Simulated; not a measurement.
# The GaP/InP superlattice along [001]: levels across the interface, part 3 of 3

Aim: core levels and layer-resolved states across the GaP/InP superlattice along [001]. Spin–orbit coupling is left out of the bands throughout.

DFT, LDA, plane-wave PAW, scalar-relativistic; PAW set soft_1.

So far: Set-up; Relaxing the atoms; Bands by layer.

## (3) Bands by layer (continued)

Shapes are the site's partial DOS without matrix elements, which overweights lines from ligand s bands. The intensity by emission energy less the core level's binding energy, zero at the valence-band maximum; read off at these points; 7 of 10 lines; values in % of the unpolarised maximum:

```csv
emission energy less the core level's binding energy (eV),Ga K-beta valence,"Ga K-beta valence, E along x","Ga K-beta valence, E along y","Ga K-beta valence, E along z",Ga L3-N1,P K-beta,"P K-beta, E along x"
-16.0,4.73,4.86,4.86,4.46,2.49,0.997,0.984
-15.0,6.73,6.93,6.94,6.33,3.93,2.16,2.12
-14.0,9.40,9.69,9.70,8.80,6.33,2.43,2.39
-13.0,14.9,15.4,15.4,13.9,13.4,1.62,1.61
-12.0,25.9,26.8,26.8,24.2,28.8,2.13,2.12
-11.0,39.6,40.8,40.8,37.1,39.3,3.33,3.31
-10.3,44.2,45.5,45.5,41.4,36.5,3.83,3.80
-10.0,43.2,44.5,44.5,40.6,31.8,3.78,3.75
-9.0,30.5,31.2,31.2,29.1,18.3,3.47,3.46
-8.0,22.9,23.3,23.3,22.2,24.1,5.78,5.82
-7.0,27.1,27.3,27.3,26.6,74.6,19.1,19.2
-6.0,34.6,35.2,35.2,33.3,81.5,36.7,35.6
-5.0,44.6,45.6,45.6,42.7,41.8,29.7,29.4
-4.0,73.5,74.5,74.6,71.4,27.7,47.3,47.2
-3.0,98.0,99.4,99.4,95.1,22.9,83.0,82.8
-2.7,99.9,101,101,97.4,20.8,92.6,91.8
-2.6,99.9,101,101,97.5,20.1,95.2,94.4
-2.0,92.3,92.7,92.7,91.5,15.0,100.0,99.7
-1.0,58.5,57.6,57.5,60.4,7.27,71.3,73.4
0.0,27.6,27.1,27.1,28.6,3.17,19.6,21.2
1.0,14.0,13.8,13.8,14.2,1.96,5.22,5.38
```

Window up to 3.5 eV. Shell moments, by row:

```csv
element,shell,occupied states an atom,centre of occupied part (eV),rms width of occupied part (eV),centre up to the window's top (eV),rms width up to the window's top (eV)
Ga,4s,1.073,-7.362,2.818,-4.268,5.142
Ga,4p,1.865,-5.175,3.649,-3.053,4.651
Ga,3d,9.989,-14.79,0.7149,-14.79,0.7904
P,3s,1.356,-9.609,2.69,-7.289,5.342
P,3p,3.771,-3.29,2.372,-2.515,2.99
In,5s,1.035,-6.599,2.788,-3.508,4.913
In,5p,1.716,-4.967,3.692,-2.717,4.641
In,4d,9.973,-14.19,1.084,-14.17,1.196
```

Recipe: projected DOS times atomic cross section and asymmetry factor (linear light, 10° from the polarisation), occupied states only, Fermi edge at 77 K, a Lorentzian width of 0.1 eV growing by 0.08 eV per eV of binding energy, and a resolution of 0.35 eV. Curves are cut 10 eV under the photon energy, above any shell that the free atom's threshold puts out of reach, or at the lower edge of the window: 11.2 eV at 21.2 eV, 16.8 eV at 150 eV, 16.8 eV at 1486.7 eV and 16.8 eV at 9251.7 eV. Matrix elements of the solid and inelastic losses aren't modelled, nor non-dipole terms, which matter above 3 keV.

Share of each shell in the spectrum's area (%), by photon energy:

```csv
shell,21.2 eV,150 eV,1486.7 eV,9251.7 eV
Ga 4s,0.2,0.6,1.6,12.0
Ga 4p,15.1,0.3,0.9,1.4
Ga 3d,0.0,85.2,26.0,5.3
P 3s,4.2,3.7,5.3,18.4
P 3p,65.6,8.7,2.2,0.9
In 5s,0.0,0.4,1.3,13.9
In 5p,14.8,0.1,1.0,4.3
In 4d,0.0,1.1,61.7,43.7
```

Cross sections used, in Mb an electron:

```csv
shell,21.2 eV,150 eV,1486.7 eV,9251.7 eV
Ga 4s,0.0091,0.022,5.8e-4,1.2e-5
Ga 4p,0.35,0.0076,2.1e-4,1.3e-6
Ga 3d,-,0.57,0.0015,1.2e-6
P 3s,0.075,0.054,7.5e-4,7.2e-6
P 3p,0.40,0.052,1.6e-4,2.9e-7
In 5s,0.0079,0.016,5.0e-4,1.4e-5
In 5p,0.37,0.0050,2.4e-4,3.4e-6
In 4d,-,0.037,0.0031,8.1e-6
```

Regions along c: GaP middle from 2.6 to 6.6 Å, InP middle from 13.7 to 18.0 Å.

The largest force component on a free atom is 0.006 eV/Å, so the atoms are at rest for these settings too.

## (4) An end member: GaP

System of this step: GaP. Symmetry: I-4m2, No. 119, tetragonal system. The conventional cell has a = 3.927 Å, b = 3.927 Å, c = 5.338 Å, α = 90.00°, β = 90.00°, γ = 90.00°. Nearest to Ga lie 4 P at 2.37 Å. Nearest to P lie 4 Ga at 2.37 Å. Farther neighbours are not listed.

The pure end member fixes one end of the scale.

Input file input.yaml:

```yaml
crystal:
  lattice:
    - [3.9266523443, 0.0, 0.0]
    - [0.0, 3.9266523443, 0.0]
    - [0.0, 0.0, 5.3376125]
  atoms:
    - { symbol: Ga, position: [0.0, 0.0, 0.0] }
    - { symbol: P, position: [0.5, 0.0, 0.25] }
    - { symbol: Ga, position: [0.5, 0.5, 0.5] }
    - { symbol: P, position: [0.0, 0.5, 0.75] }
kpoints:
  mp_grid: { grid: [8, 8, 6] }
scf:
  occupations: { method: fermi_dirac, width: 0.02 }
  n_extra_bands: 8
hamiltonian:
  xc: lda
  pseudopotentials: { kind: paw, paw: { folder: soft_1 }, xc_functional: pbe }
output:
  forces: true
  stress: true
  write_potential: true
  volumetric_format: []
  dos:
    projected: true
    de: 0.05
    e_range: [-30, 12]
    nscf_kmesh: { grid: [12, 12, 8] }
```

Started as:

```
> dft run input.yaml --threads 4 --pin off --max-ram 11264MiB --backend cpu --events-out ev --progress --plain --runs-dir out
```

Numbers of over 12 decimals in the logs are rounded to 6 here.

The log of the run:

```text
[...]
Crystal: 4 atoms, lattice volume = 82.299 Å³
Basis set: ecut = 420 eV, 1609 PW (Γ)
Bands: 26, of which v1, the nominal top of the filled ones, is band 18 counted from 1 (17 counted from 0)
Symmetry: 16 space group operations
[...]
k-points: 60 of 384 (time reversal used)
[...]
SCF iter   1: F=—  HF=-8867.831599 eV  |F-HF|=—  |Δ(HF+E_count)|=         —  Δρ=4.29e-2  dr2=1.25e0  ethr=3.10e-3  ⟨swp⟩=7.2  Hψ=8472  notcnv=0
[...]
SCF iter   8: F=-8867.473413 eV  HF=-8867.473413 eV  |F-HF|=6.33e-10  |Δ(HF+E_count)|=   2.54e-7  Δρ=2.44e-6  dr2=5.57e-9  ethr=2.78e-10  ⟨swp⟩=15.8  Hψ=11527  notcnv=0
SCF 1 converged in 8 iterations: F = -8867.473413 eV  dr2 = 5.57e-9
[...]
SCF converged after 8 iterations
Free energy (F): -8867.473413 eV
[...]
Internal energy: -8867.473413 eV  (E = F + TS)
E sigma→0 (E₀):  -8867.473413 eV
Fermi energy:    7.303211 eV
[...]
--- Stress (GPa, compression-positive) ---
       -4.930786       0.000000      -0.000000
        0.000000      -4.930786       0.000000
       -0.000000       0.000000      -2.100831
  P = ⅓ Tr σ = -3.9875 GPa (-39.875 kbar)
--- Band table (eV; the first three rows and the last of 60) ---
  k-point 0: bands = [... 14 lower, 3.7967, 6.5528, 6.5528, 6.7602, 7.9829, 8.0706, 8.0855, 10.3644, ... 4 higher]
  k-point 1: bands = [... 14 lower, 3.9173, 5.7970, 6.2204, 6.2204, 7.8601, 8.5328, 8.9740, 10.0307, ... 4 higher]
  k-point 2: bands = [... 14 lower, 4.2707, 4.4137, 5.5286, 5.5286, 8.0210, 9.1056, 9.3387, 10.2256, ... 4 higher]
  k-point 59: bands = [... 14 lower, 3.0803, 3.0803, 3.2207, 3.2207, 11.4482, 11.4482, 11.5837, 11.5837, ... 4 higher]
```

Wall time 10 s (4 threads of Arm Neoverse V1, shared host); peak memory 0.42 GiB; 40 s of CPU time.

Numbers from this step:

```
free energy                                    : -8867.4734 eV
Fermi energy                                   : 7.303 eV
symmetry operations                            : 16
pressure                                       : -3.987 GPa
gap on the k-mesh                              : 1.100 eV
share of occupied states in no projected shell : 0.0022 of the occupied states in the window
```

From the valence-band maximum. The planar mean, electrostatic potential by z:

z (Å), planar mean, electrostatic potential (eV) and a bar from the least value:
```
     0.00       2.50 ##############################
     0.30       1.21 #########################
     0.44      -0.07 ###################
     0.74      -2.82 ########
     1.04      -4.27 ##
     1.19      -4.63 #
     1.48      -4.63 #
     1.78      -3.74 ####
     1.93      -2.82 ########
     2.22      -0.07 ###################
     2.52       2.15 #############################
     2.67       2.50 ##############################
     2.97       1.21 #########################
     3.26      -1.49 ##############
     3.41      -2.82 ########
     3.71      -4.27 ##
     4.00      -4.77 
     4.15      -4.63 #
     4.45      -3.74 ####
     4.74      -1.49 ##############
     4.89      -0.07 ###################
     5.19       2.15 #############################
```

The spectra weight each projected shell by its atomic cross section (Dirac–Hartree–Slater) and angular factor, for linear light with the analyser at 0° from the polarisation. Broadening, on top of any smearing of the DOS itself: a Gaussian of 0.1 eV and a Lorentzian of 0.2 eV plus 0.03 times the binding energy (full widths), Fermi edge at 300 K. Curves are cut 10 eV under the photon energy, above any shell that the free atom's threshold puts out of reach, or at the lower edge of the window: 11.2 eV at 21.2 eV, 16.4 eV at 150 eV, 16.4 eV at 1486.7 eV and 16.4 eV at 5950 eV. Dipole terms alone, which is rough above 3 keV; no background, satellites or final-state effects.

How the area divides among the shells (%):

```csv
shell,21.2 eV,150 eV,1486.7 eV,5950 eV
Ga 4s,0.4,0.7,5.1,30.8
Ga 4p,30.6,0.3,2.8,5.6
Ga 3d,0.0,92.5,80.7,33.3
P 3s,4.2,2.0,8.2,28.0
P 3p,64.8,4.6,3.3,2.3
```

Cross sections used, in Mb an electron:

```csv
shell,21.2 eV,150 eV,1486.7 eV,5950 eV
Ga 4s,0.0091,0.022,5.8e-4,3.3e-5
Ga 4p,0.35,0.0076,2.1e-4,5.0e-6
Ga 3d,-,0.57,0.0015,7.6e-6
P 3s,0.075,0.054,7.5e-4,2.4e-5
P 3p,0.40,0.052,1.6e-4,1.5e-6
```

## (5) An end member: InP

System of this step: InP. Symmetry: I-4m2, No. 119, tetragonal system. The conventional cell has a = 3.927 Å, b = 3.927 Å, c = 6.200 Å, α = 90.00°, β = 90.00°, γ = 90.00°. In has 4 P at 2.50 Å nearest. Nearest to P lie 4 In at 2.50 Å. Farther neighbours are not listed.

The pure end member fixes one end of the scale.

input.yaml, the sections that differ from step 4:

```yaml
crystal:
  lattice:
    - [3.9266523443, 0.0, 0.0]
    - [0.0, 3.9266523443, 0.0]
    - [0.0, 0.0, 6.1996625]
  atoms:
    - { symbol: In, position: [0.0, 0.0, 0.0] }
    - { symbol: P, position: [0.5, 0.0, 0.25] }
    - { symbol: In, position: [0.5, 0.5, 0.5] }
    - { symbol: P, position: [0.0, 0.5, 0.75] }
# kpoints, scf, hamiltonian, output: as in step 4
```

The log of the run:

```text
[...]
Crystal: 4 atoms, lattice volume = 95.590 Å³
Basis set: ecut = 420 eV, 1877 PW (Γ)
Bands: 26, of which v1, the nominal top of the filled ones, is band 18 counted from 1 (17 counted from 0)
Symmetry: 16 space group operations
[...]
k-points: 60 of 384 (time reversal used)
[...]
SCF iter   1: F=—  HF=-12367.614998 eV  |F-HF|=—  |Δ(HF+E_count)|=         —  Δρ=3.44e-2  dr2=1.68e0  ethr=3.10e-3  ⟨swp⟩=7.8  Hψ=8926  notcnv=0
[...]
SCF iter   7: F=-12367.060061 eV  HF=-12367.060061 eV  |F-HF|=6.21e-9  |Δ(HF+E_count)|=   1.72e-7  Δρ=3.46e-6  dr2=9.76e-9  ethr=2.78e-10  ⟨swp⟩=17.8  Hψ=12799  notcnv=0
SCF 1 converged in 7 iterations: F = -12367.060061 eV  dr2 = 9.76e-9
[...]
SCF converged after 7 iterations
Free energy (F): -12367.060061 eV
[...]
Internal energy: -12367.060061 eV  (E = F + TS)
E sigma→0 (E₀):  -12367.060061 eV
Entropy (-TS):   -0.000000 eV (-0.000 meV/atom)
Fermi energy:    7.912514 eV
[...]
--- Stress (GPa, compression-positive) ---
        4.262705       0.000000       0.000000
        0.000000       4.262705       0.000000
       -0.000000      -0.000000      -1.656095
  P = ⅓ Tr σ = 2.2898 GPa (22.898 kbar)
--- Band table (eV; the first three rows and the last of 60) ---
  k-point 0: bands = [... 14 lower, 5.3957, 7.0076, 7.6623, 7.6623, 8.1424, 9.4561, 10.2512, 11.4240, ... 4 higher]
  k-point 1: bands = [... 14 lower, 5.4983, 6.1227, 7.4032, 7.4032, 8.9763, 9.5340, 10.3473, 11.3220, ... 4 higher]
  k-point 2: bands = [... 14 lower, 5.7978, 5.7978, 6.8456, 6.8456, 9.7714, 10.0148, 10.5774, 10.7839, ... 4 higher]
  k-point 59: bands = [... 14 lower, 4.2453, 4.2453, 4.2711, 4.2711, 11.1988, 11.1988, 11.2584, 11.2584, ... 4 higher]
```

Run time: 12 s. Hardware: 4 threads; peak memory 0.45 GiB.

This step gave:

```yaml
free_energy: -12367.0601 eV
fermi_energy: 7.913 eV
pressure: 2.290 GPa
gap_on_the_k_mesh: 0.4801 eV
share_of_occupied_states_in_no_projected_shell: 0.0026 of the occupied states in the window
```

Maxima picked by a test of local sharpness, so broad peaks and shoulders can be missing; peaks within 0.45 eV of a curve's cut are left out. Valence peaks, by row:

```csv
photon energy (eV),binding energy (eV),height (% of the maximum within 13 eV),main shell,its share (%)
21.2,9.947,23.87,In 5p,63.45
21.2,5.847,42.41,P 3p,81.55
21.2,2.147,100,P 3p,74.43
100,14.45,727,In 4d,98.67
100,9.947,62.97,P 3s,68.83
100,5.847,60.18,P 3p,70.47
100,2.097,100,P 3p,91.48
400,14.45,1000,In 4d,99.65
400,9.997,41.29,In 4d,46.51
400,5.847,23.45,P 3p,45.08
400,2.147,31.14,P 3p,73.05
1487,14.45,998.6,In 4d,99.67
1487,9.997,45.49,P 3s,44.84
1487,5.847,22.38,In 5s,47.9
1487,2.297,20.14,P 3p,42.13
9252,14.45,698.2,In 4d,98.71
9252,9.997,100,P 3s,53.9
9252,5.897,99.95,In 5s,84.34
9252,2.897,41.44,In 5p,44.86
```

From the valence-band maximum. The planar mean, electrostatic potential by z:

```csv
z (Å),"planar mean, electrostatic potential (eV)"
0.00,-5.50
0.28,-4.98
0.55,-3.64
0.83,-2.49
1.10,-3.29
1.38,-4.39
1.79,-4.20
2.07,-2.95
2.34,-2.63
2.62,-4.02
2.89,-5.20
3.17,-5.46
3.44,-4.71
3.72,-3.25
4.00,-2.51
4.27,-3.64
4.68,-4.58
4.96,-3.95
5.24,-2.67
5.51,-2.90
5.79,-4.38
6.06,-5.37
```

Recipe: projected DOS times atomic cross section and asymmetry factor (unpolarised light, 60° from the beam), occupied states only, Fermi edge at 300 K, a Lorentzian width of 0.05 eV growing by 0.05 eV per eV of binding energy, and a resolution of 0.6 eV. Curves are cut 10 eV under the photon energy, above any shell that the free atom's threshold puts out of reach, or at the lower edge of the window: 11.2 eV at 21.2 eV, 16.2 eV at 100 eV, 16.2 eV at 400 eV, 16.2 eV at 1486.7 eV and 16.2 eV at 9251.7 eV. Matrix elements of the solid and inelastic losses aren't modelled, nor non-dipole terms, which matter above 3 keV.

Share of each shell in the spectrum's area (%), by photon energy:

```csv
shell,21.2 eV,100 eV,400 eV,1486.7 eV,9251.7 eV
In 5s,0.3,1.5,0.9,1.6,13.9
In 5p,27.8,0.6,0.6,1.3,5.2
In 4d,0.0,70.4,90.9,92.1,70.5
P 3s,4.1,7.2,2.9,3.2,9.4
P 3p,67.8,20.3,4.7,1.8,0.9
```

## (6) Summary of results

What this shows: No offset is given: the bulk runs kept a spacing along [001] that differs by 1.8 % from that of the relaxed layers, so they aren't the layers' strain state. A full set of core levels wasn't obtained in this session. At 21.2 eV the valence spectrum has its highest listed peaks within 10.8 eV at 2.4 eV (P 3p) and 5.9 eV (P 3p). At 1486.7 eV the valence spectrum has its highest listed peak within 13 eV at 10.2 eV (mixed, P 3s leading), and the deeper In 4d line at 14.4 eV is higher still (without the spin–orbit splitting that a measurement shows). The shell named is the one with most of the intensity, cross sections included, not always the one with most states there. In the main run, from 1486.7 eV towards hard X-rays the P 3s share grows by 13 points, as its cross section falls more slowly with photon energy than those of the shells it gains on. Semilocal functionals put filled localised shells such as Ga 3d too near the top of the filled states. Spin–orbit coupling is left out, which matters for the heavy atoms here.

[Logs are printed without paths, hosts, clocks, repeated set-up lines and the standing remarks that a program may print on its own settings, such as how far it seeks lower states.]

[Hosts, paths, dates, database ids (printed as entryN), source tags and the programs' standing remarks are cut or masked in the printed files.]

[Maps of the electrostatic potential energy from the program leave out the sawtooth potential of an applied field or a dipole correction, so their vacuum need not be flat; work functions include it.]
